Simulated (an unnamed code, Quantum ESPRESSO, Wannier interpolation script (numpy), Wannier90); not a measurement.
# Spin Hall response of MgPd, part 2 of 3

Wanted: a Wannier model of MgPd with spin–orbit coupling and its spin Hall conductivity.

Quantum ESPRESSO and Wannier90; PBE, plane waves, spinors with spin–orbit coupling; Wannier interpolation.

So far. Step 2 (SCF on spinors): The run, held to time reversal, converged; its Fermi energy lies at 13.89 eV on this program's zero. Step 6 (A variant): The number of functions must equal the number of projections that were written, unless a subset of them is selected.

In doubt: a PseudoDojo file used here is known to give poor structures and forces, which bears on pressures, cells, forces and phonons.

### 7. Subspace and localisation

Level of this step: PBE plane-wave DFT on spinors with spin-orbit coupling, PseudoDojo norm-conserving fully relativistic potentials; Wannier functions (Wannier90).

Wannier90 first disentangles the subspace, then fixes the gauge.

w.win reads:

```
num_wann = 26
num_bands = 54
exclude_bands = 1-16
dis_win_max = 45.9
dis_froz_max = 16.89
dis_num_iter = 200
dis_conv_tol = 1e-7
dis_mix_ratio = 0.8
num_iter = 200
conv_tol = 1e-6
conv_window = 4
num_print_cycles = 50
guiding_centres = true
spinors = true
spn_formatted = true
write_u_matrices = true
begin projections
f=0.000000,0.000000,0.000000:s;p
f=0.500000,0.500000,0.500000:s;p;d
end projections
begin unit_cell_cart
ang
 3.16000000 0.00000000 0.00000000
 0.00000000 3.16000000 0.00000000
 0.00000000 0.00000000 3.16000000
end unit_cell_cart
begin atoms_frac
Mg 0.00000000 0.00000000 0.00000000
Pd 0.50000000 0.50000000 0.50000000
end atoms_frac
mp_grid = 4 4 4
begin kpoints
 0.0000000000 0.0000000000 0.0000000000
 0.0000000000 0.0000000000 0.2500000000
 0.0000000000 0.0000000000 0.5000000000
 ... (the rest of the uniform mesh)
end kpoints
```

The run is started by

```console
OMP_NUM_THREADS=1 mpirun -n 4 wannier90.x w > wannier90.out
```

The program printed:

```text
[excerpt: banners, tables of k-points and intermediate centres left out]
                                    SYSTEM
                                    ------
                              Lattice Vectors (Ang)
                    a_1     3.160000   0.000000   0.000000
                    a_2     0.000000   3.160000   0.000000
                    a_3     0.000000   0.000000   3.160000
                   Unit Cell Volume:      31.55450  (Ang^3)
                        Reciprocal-Space Vectors (Ang^-1)
                    b_1     1.988350   0.000000   0.000000
                    b_2     0.000000   1.988350   0.000000
                    b_3     0.000000   0.000000   1.988350
 *----------------------------------------------------------------------------*
 |   Site       Fractional Coordinate          Cartesian Coordinate (Ang)     |
 +----------------------------------------------------------------------------+
 | mg   1   0.00000   0.00000   0.00000   |    0.00000   0.00000   0.00000    |
 | pd   1   0.50000   0.50000   0.50000   |    1.58000   1.58000   1.58000    |
 *----------------------------------------------------------------------------*
                                ------------
                                K-POINT GRID
                                ------------
             Grid size =  4 x  4 x  4      Total points =   64
 *---------------------------------- MAIN ------------------------------------*
 |  Number of Wannier Functions               :                26             |
 |  Number of Objective Wannier Functions     :                26             |
 |  Number of input Bloch states              :                54             |
[... cut ...]
[... further iterations ...]
 Initial State
[... further iterations ...]
    100    -0.129E-01     0.1010097105       30.0630571533       2.35  <-- CONV
    150    -0.503E-04     0.0063955863       29.9390518795       3.09  <-- CONV
    200    -0.643E-05     0.0020407407       29.9379183817       3.83  <-- CONV
 Final State
  WF centre and spread    1  (  0.496513, -0.271450, -0.262905 )     1.45734803
  WF centre and spread    2  ( -0.348335, -0.358015,  0.374718 )     1.45439004
  WF centre and spread    3  (  0.016137, -0.088046,  0.615158 )     1.46934136
  WF centre and spread    4  ( -0.121627, -0.119488, -0.598913 )     1.46597244
  WF centre and spread    5  ( -0.536106, -0.226845, -0.223941 )     1.45950280
  WF centre and spread    6  (  0.605888, -0.102827,  0.098525 )     1.46720921
  WF centre and spread    7  (  0.019263,  0.613259, -0.100745 )     1.46890030
  WF centre and spread    8  ( -0.111968,  0.603446,  0.104104 )     1.46672395
  WF centre and spread    9  (  0.852256,  1.583039,  1.579923 )     1.15918055
  WF centre and spread   10  (  0.853181,  1.584216,  1.582922 )     1.15527712
  WF centre and spread   11  (  1.579688,  1.579099,  0.853201 )     1.15475511
  WF centre and spread   12  (  1.577062,  1.580746,  0.851604 )     1.16148171
  WF centre and spread   13  (  2.307503,  1.576246,  1.579231 )     1.15796460
  WF centre and spread   14  (  2.308440,  1.575538,  1.577860 )     1.16181741
  WF centre and spread   15  (  1.576611,  0.853184,  1.580397 )     1.15486781
  WF centre and spread   16  (  1.575320,  0.853048,  1.579269 )     1.15542354
  WF centre and spread   17  (  1.580409,  1.580324,  2.308528 )     1.16218149
  WF centre and spread   18  (  1.582181,  1.578570,  2.306889 )     1.15553151
  WF centre and spread   19  (  1.579986,  1.580007,  1.580192 )     0.72104535
  WF centre and spread   20  (  1.580195,  1.580006,  1.579746 )     0.72105874
  WF centre and spread   21  (  1.579998,  1.580081,  1.580049 )     0.72108237
  WF centre and spread   22  (  1.580009,  1.580161,  1.579801 )     0.72105969
  WF centre and spread   23  (  1.583429,  2.308482,  1.579061 )     1.16209885
  WF centre and spread   24  (  1.583923,  2.308307,  1.581446 )     1.16159757
  WF centre and spread   25  (  1.580022,  1.580117,  1.580011 )     0.72104467
  WF centre and spread   26  (  1.580203,  1.579887,  1.579994 )     0.72106217
  Sum of centres and spreads ( 28.460180, 28.491094, 28.446127 )    29.93791838
         Spreads (Ang^2)       Omega I      =    23.261330907
        ================       Omega D      =     0.012698517
                               Omega OD     =     6.663888958
    Final Spread (Ang^2)       Omega Total  =    29.937918382
 Writing checkpoint file w.chk... done
 *---------------------------------------------------------------------------*
 |                               PLOTTING                                    |
 *---------------------------------------------------------------------------*
 *===========================================================================*
 *===========================================================================*
 All done: wannier90 exiting
```

Numbers from this step:

```yaml
gauge_invariant_spread: 23.26 Å²
diagonal_spread: 0.01270 Å²
off_diagonal_spread: 6.664 Å²
total_spread: 29.94 Å²
```

### 8. Check of the interpolation

Before any sum the model is held against the path.

w.win reads:

```
(the same file with)
geninterp = true
```

The run is started by

```console
OMP_NUM_THREADS=1 postw90.x w > geninterp.out
```

The program printed:

```text
[excerpt: banners, tables of k-points and intermediate centres left out]
                                    SYSTEM
                                    ------
                              Lattice Vectors (Ang)
                    a_1     3.160000   0.000000   0.000000
                    a_2     0.000000   3.160000   0.000000
                    a_3     0.000000   0.000000   3.160000
                   Unit Cell Volume:      31.55450  (Ang^3)
                        Reciprocal-Space Vectors (Ang^-1)
                    b_1     1.988350   0.000000   0.000000
                    b_2     0.000000   1.988350   0.000000
                    b_3     0.000000   0.000000   1.988350
 *----------------------------------------------------------------------------*
 |   Site       Fractional Coordinate          Cartesian Coordinate (Ang)     |
 +----------------------------------------------------------------------------+
 | mg   1   0.00000   0.00000   0.00000   |    0.00000   0.00000   0.00000    |
 | pd   1   0.50000   0.50000   0.50000   |    1.58000   1.58000   1.58000    |
 *----------------------------------------------------------------------------*
 *-------------------------------- POSTW90 -----------------------------------*
 |  Number of Wannier Functions               :                26             |
 |  Number of electrons per state             :                 1             |
 |  Scissor shift applied to conduction bands :             0.000             |
 |  Number of valence bands                   :       not defined             |
 |  Fermi energy (eV)                         :             0.000             |
 |  Output verbosity (1=low, 5=high)          :                 1             |
 |  Timing Level (1=low, 5=high)              :                 1             |
[... cut ...]
 |  Global interpolation k-points defined     :                 F             |
 *----------------------------------------------------------------------------*
 *----------------------------------------------------------------------------*
 *------------------------Generic Band Interpolation--------------------------*
 |  Compute Properties at given k-points      :                 T             |
 |  Calculate band gradients                  :                 F             |
 |  Write data into a single file             :                 T             |
 *----------------------------------------------------------------------------*
 *---------------------------------- K-MESH ----------------------------------*
 +----------------------------------------------------------------------------+
 |                    Distance to Nearest-Neighbour Shells                    |
 |                    ------------------------------------                    |
 |          Shell             Distance (Ang^-1)          Multiplicity         |
 |          -----             -----------------          ------------         |
 +----------------------------------------------------------------------------+
 | The b-vectors are chosen automatically                                     |
 | The following shells are used:                       1                     |
 +----------------------------------------------------------------------------+
 |                        Shell   # Nearest-Neighbours                        |
 |                        -----   --------------------                        |
 |                          1               6                                 |
 +----------------------------------------------------------------------------+
 | Completeness relation is fully satisfied [Eq. (B1), PRB 56, 12847 (1997)]  |
 +----------------------------------------------------------------------------+
 |                  b_k Vectors (Ang^-1) and Weights (Ang^2)                  |
 |                  ----------------------------------------                  |
 |            No.         b_k(x)      b_k(y)      b_k(z)        w_b           |
 |            ---        --------------------------------     --------        |
 +----------------------------------------------------------------------------+
 |                           b_k Directions (Ang^-1)                          |
 |                           -----------------------                          |
 |            No.           x           y           z                         |
 |            ---        --------------------------------                     |
 +----------------------------------------------------------------------------+
 Reading restart information from file w.chk :
 written on   at 23:56:40 ... done
 *---------------------------------------------------------------------------*
 |                      Generic Band Interpolation routines                  |
 *---------------------------------------------------------------------------*
 |                                All done.                                  |
 *---------------------------------------------------------------------------*
 *===========================================================================*
 *===========================================================================*
 All done: postw90 exiting
```

Wannier model against the run's bands. Electronic bands along the path, in eV, zero at the Fermi level; # counts the bands kept:

```tsv
point	#9	#10	#11	#12	#13	#14	#15	#16
Γ	-2.37	-2.37	-2.10	-2.10	6.61	6.61	6.94	6.94
halfway	-2.64	-2.64	-2.19	-2.19	2.49	2.49	8.51	8.51
X	-2.97	-2.97	-2.16	-2.16	-0.51	-0.51	13.40	13.40
halfway	-2.54	-2.54	-1.68	-1.68	-0.48	-0.48	6.92	6.92
M	-1.57	-1.57	-0.58	-0.58	-0.39	-0.39	2.45	2.45
halfway	-2.69	-2.69	-2.52	-2.52	2.77	2.77	4.85	4.85
Γ	-2.37	-2.37	-2.10	-2.10	6.61	6.61	6.94	6.94
halfway	-2.87	-2.87	-2.60	-2.60	4.41	4.41	4.49	4.49
R	-1.53	-1.53	2.92	2.92	3.70	3.70	3.70	3.70
halfway	-2.70	-2.70	-0.23	-0.23	-0.14	-0.14	7.98	7.98
X	-2.97	-2.97	-2.16	-2.16	-0.51	-0.51	13.40	13.40
```

The same for DFT:

```tsv
point	#9	#10	#11	#12	#13	#14	#15	#16
Γ	-2.37	-2.37	-2.10	-2.10	6.61	6.61	6.94	6.94
X	-2.97	-2.97	-2.16	-2.16	-0.51	-0.51	8.36	8.36
M	-1.57	-1.57	-0.58	-0.58	-0.39	-0.39	2.45	2.45
Γ	-2.37	-2.37	-2.10	-2.10	6.61	6.61	6.94	6.94
R	-1.53	-1.53	2.92	2.92	3.37	3.37	3.37	3.37
X	-2.97	-2.97	-2.16	-2.16	-0.51	-0.51	8.36	8.36
```

This step gave:

* miss along the path near the Fermi energy, r.m.s.: 0.0416 eV
* miss along the path near the Fermi energy, largest: 0.1658 eV

### 9. Interpolation on dense meshes

The spin Berry curvature peaks sharply where spin–orbit coupling splits states near the Fermi energy, so the sum is repeated on finer meshes, and a temperature smooths the occupation step.

A script takes Wannier90's subspace and gauge as they are, with no iterations of its own, and reads the exact spin matrices. Pairs of states closer than 0.02 eV are damped in the spin and orbital sums (the key broadening serves the optics alone). Meshes are rounded to multiples of the Wannier mesh, and the results are averaged over the point group, which imposes its zeros and equalities. 

berry.in reads:

```
seed = w
model = wannier90
reduce_mesh = true
fermi_energy = 13.89460
temperature = 300
threads = 4
electrons = 12
meshes = 32 32 32  68 68 68  100 100 100
outer_window = 5.83 45.9
frozen_window = 5.83 16.89
broadening = 0.05
```

The run is started by

```console
python berry.py berry.in
```

The program printed:

```text
Wannier interpolation of Berry-phase quantities

 bands 54, functions 26, k-points 64 (4 4 4), neighbours 6
 states in the outer window: 46 to 48; frozen: 12 to 16
 subspace: Omega_I = 23.2613 A^2 [...]; least singular value of the projections 2.42e-01; [...]; share on the trial orbitals 0.9878
 total spread 29.9379 A^2
   n      centre (A)                     spread (A^2)
   1    0.4965   -0.2714   -0.2629     1.4573
   2   -0.3483   -0.3580    0.3747     1.4544
   3    0.0161   -0.0880    0.6152     1.4693
   4   -0.1216   -0.1195   -0.5989     1.4660
   5   -0.5361   -0.2268   -0.2239     1.4595
   6    0.6059   -0.1028    0.0985     1.4672
[...]
sums are averaged over 96 operations of the point group (48 with time reversal)
 Fermi level of the model for 12 electrons at 300 K: 13.6885 eV (-206 meV from the typed one)
 model ready after 4 s

 anomalous Hall conductivity at the Fermi level (S/cm)
   mesh            T = 0: yz          zx          xy    |  T: yz          zx          xy       seconds   points summed
   32   32   32          0.0         0.0         0.0  |         0.0         0.0         0.0      14.2     32768
   68   68   68          0.0         0.0         0.0  |         0.0         0.0         0.0       4.8     10560
  100  100  100          0.0         0.0         0.0  |         0.0         0.0         0.0      12.5     29120
 mesh 32 32 32: spin Hall z:xy x:yz y:zx     128.8     128.8     128.8; orbital     396.9     396.9     396.9; Nernst   0.000   0.000   0.000
 mesh 68 68 68: spin Hall z:xy x:yz y:zx     171.9     171.9     171.9; orbital     593.5     593.5     593.5; Nernst   0.000   0.000   0.000
 mesh 100 100 100: spin Hall z:xy x:yz y:zx     145.1     145.1     145.1; orbital     450.8     450.8     450.8; Nernst   0.000   0.000   0.000
 largest part removed by the averaging on the shifted mesh 32 32 32 (noise of model and mesh): ahc 7, shc 34, ohc 397

 at the Fermi level, T = 300 K: states below 12.000, density of states 0.863 /eV a cell
[...]
plasma energies xx yy zz (eV):    7.271    7.271    7.271
[...]
spin Hall conductivity ((hbar/e) S/cm); rows current, columns field
   x         0.0        0.0        0.0
             0.0        0.0      145.1
             0.0     -145.1        0.0
   y         0.0        0.0     -145.1
             0.0        0.0        0.0
           145.1        0.0        0.0
   z         0.0      145.1        0.0
          -145.1        0.0        0.0
             0.0        0.0        0.0
 orbital (atom-centred) Hall conductivity ((hbar/e) S/cm); rows current, columns field
   x         0.0        0.0        0.0
             0.0        0.0      450.8
             0.0     -450.8        0.0
   y         0.0        0.0     -450.8
             0.0        0.0        0.0
           450.8        0.0        0.0
   z         0.0      450.8        0.0
          -450.8        0.0        0.0
             0.0        0.0        0.0
[...]
done after 36 s
```

Wall time 36 s (4 threads); peak memory 0.21 GiB.

Counting electrons on the dense mesh moves the Fermi energy by -206 meV from the typed one; the mesh and smearing of the self-consistent run and the miss of the model all enter. All sums of the script use the moved value.

The model follows the run's bands within 1.5 eV of the Fermi energy to 42 meV r.m.s. and 166 meV at worst, inside the 50 and 400 meV that were set as limits.

On the meshes from coarse to fine the spin Hall component z:xy at 300 K reads 129, 172 and 145 (hbar/e) S/cm. The last step changes it by about 18 %, so the sum is not converged.

T = 300 K, mesh [100, 100, 100]. Table of spin Hall conductivity, z:xy = x:yz = y:zx by shift of the Fermi energy, zero at the neutral filling:

shift of the Fermi energy (eV), spin Hall conductivity, z:xy = x:yz = y:zx ((hbar/e) S/cm) and a bar from the least value:
```
    -1.50        150 ##############
    -1.40        161 ###############
    -1.35        171 ################
    -1.25        173 ################
    -1.20        168 ################
    -1.10        159 ###############
    -1.00        150 ##############
    -0.95        146 ##############
    -0.85        138 #############
    -0.75        129 ############
    -0.70        124 ############
    -0.60        109 ##########
    -0.55         99 #########
    -0.45         64 ######
    -0.35         10 ##
    -0.30         -8 
    -0.20          8 #
    -0.10         58 ######
    -0.05         90 #########
     0.00        145 ##############
     0.05        247 #######################
     0.10        331 ##############################
     0.20        238 ######################
     0.30        183 #################
     0.35        175 ################
     0.45        168 ################
     0.55        165 ###############
     0.60        164 ###############
     0.70        160 ###############
     0.75        159 ###############
     0.85        155 ##############
     0.95        150 ##############
     1.00        148 ##############
     1.10        144 #############
     1.20        137 #############
     1.25        134 #############
     1.35        128 ############
     1.40        126 ############
     1.50        120 ###########
```

(Continued in part 3 of 3.)

[Logs and program files are shortened in this print: banners, set-up blocks, solver, clock and traceback lines can be left out without a mark of their own.]

[Logs are printed without paths, hosts, clocks, repeated set-up lines and the standing remarks that a program may print on its own settings, such as how far it seeks lower states.]

[Hosts, paths, dates, database ids (printed as entryN), source tags and the programs' standing remarks are cut or masked in the printed files.]

[Where a cell is said to come from a database of computed structures, the database is the Materials Project.]

[Lattice constants of own cells that a recipe calls measured were typed without a cited source.]

[This study's Quantum ESPRESSO runs used version 7.5.]
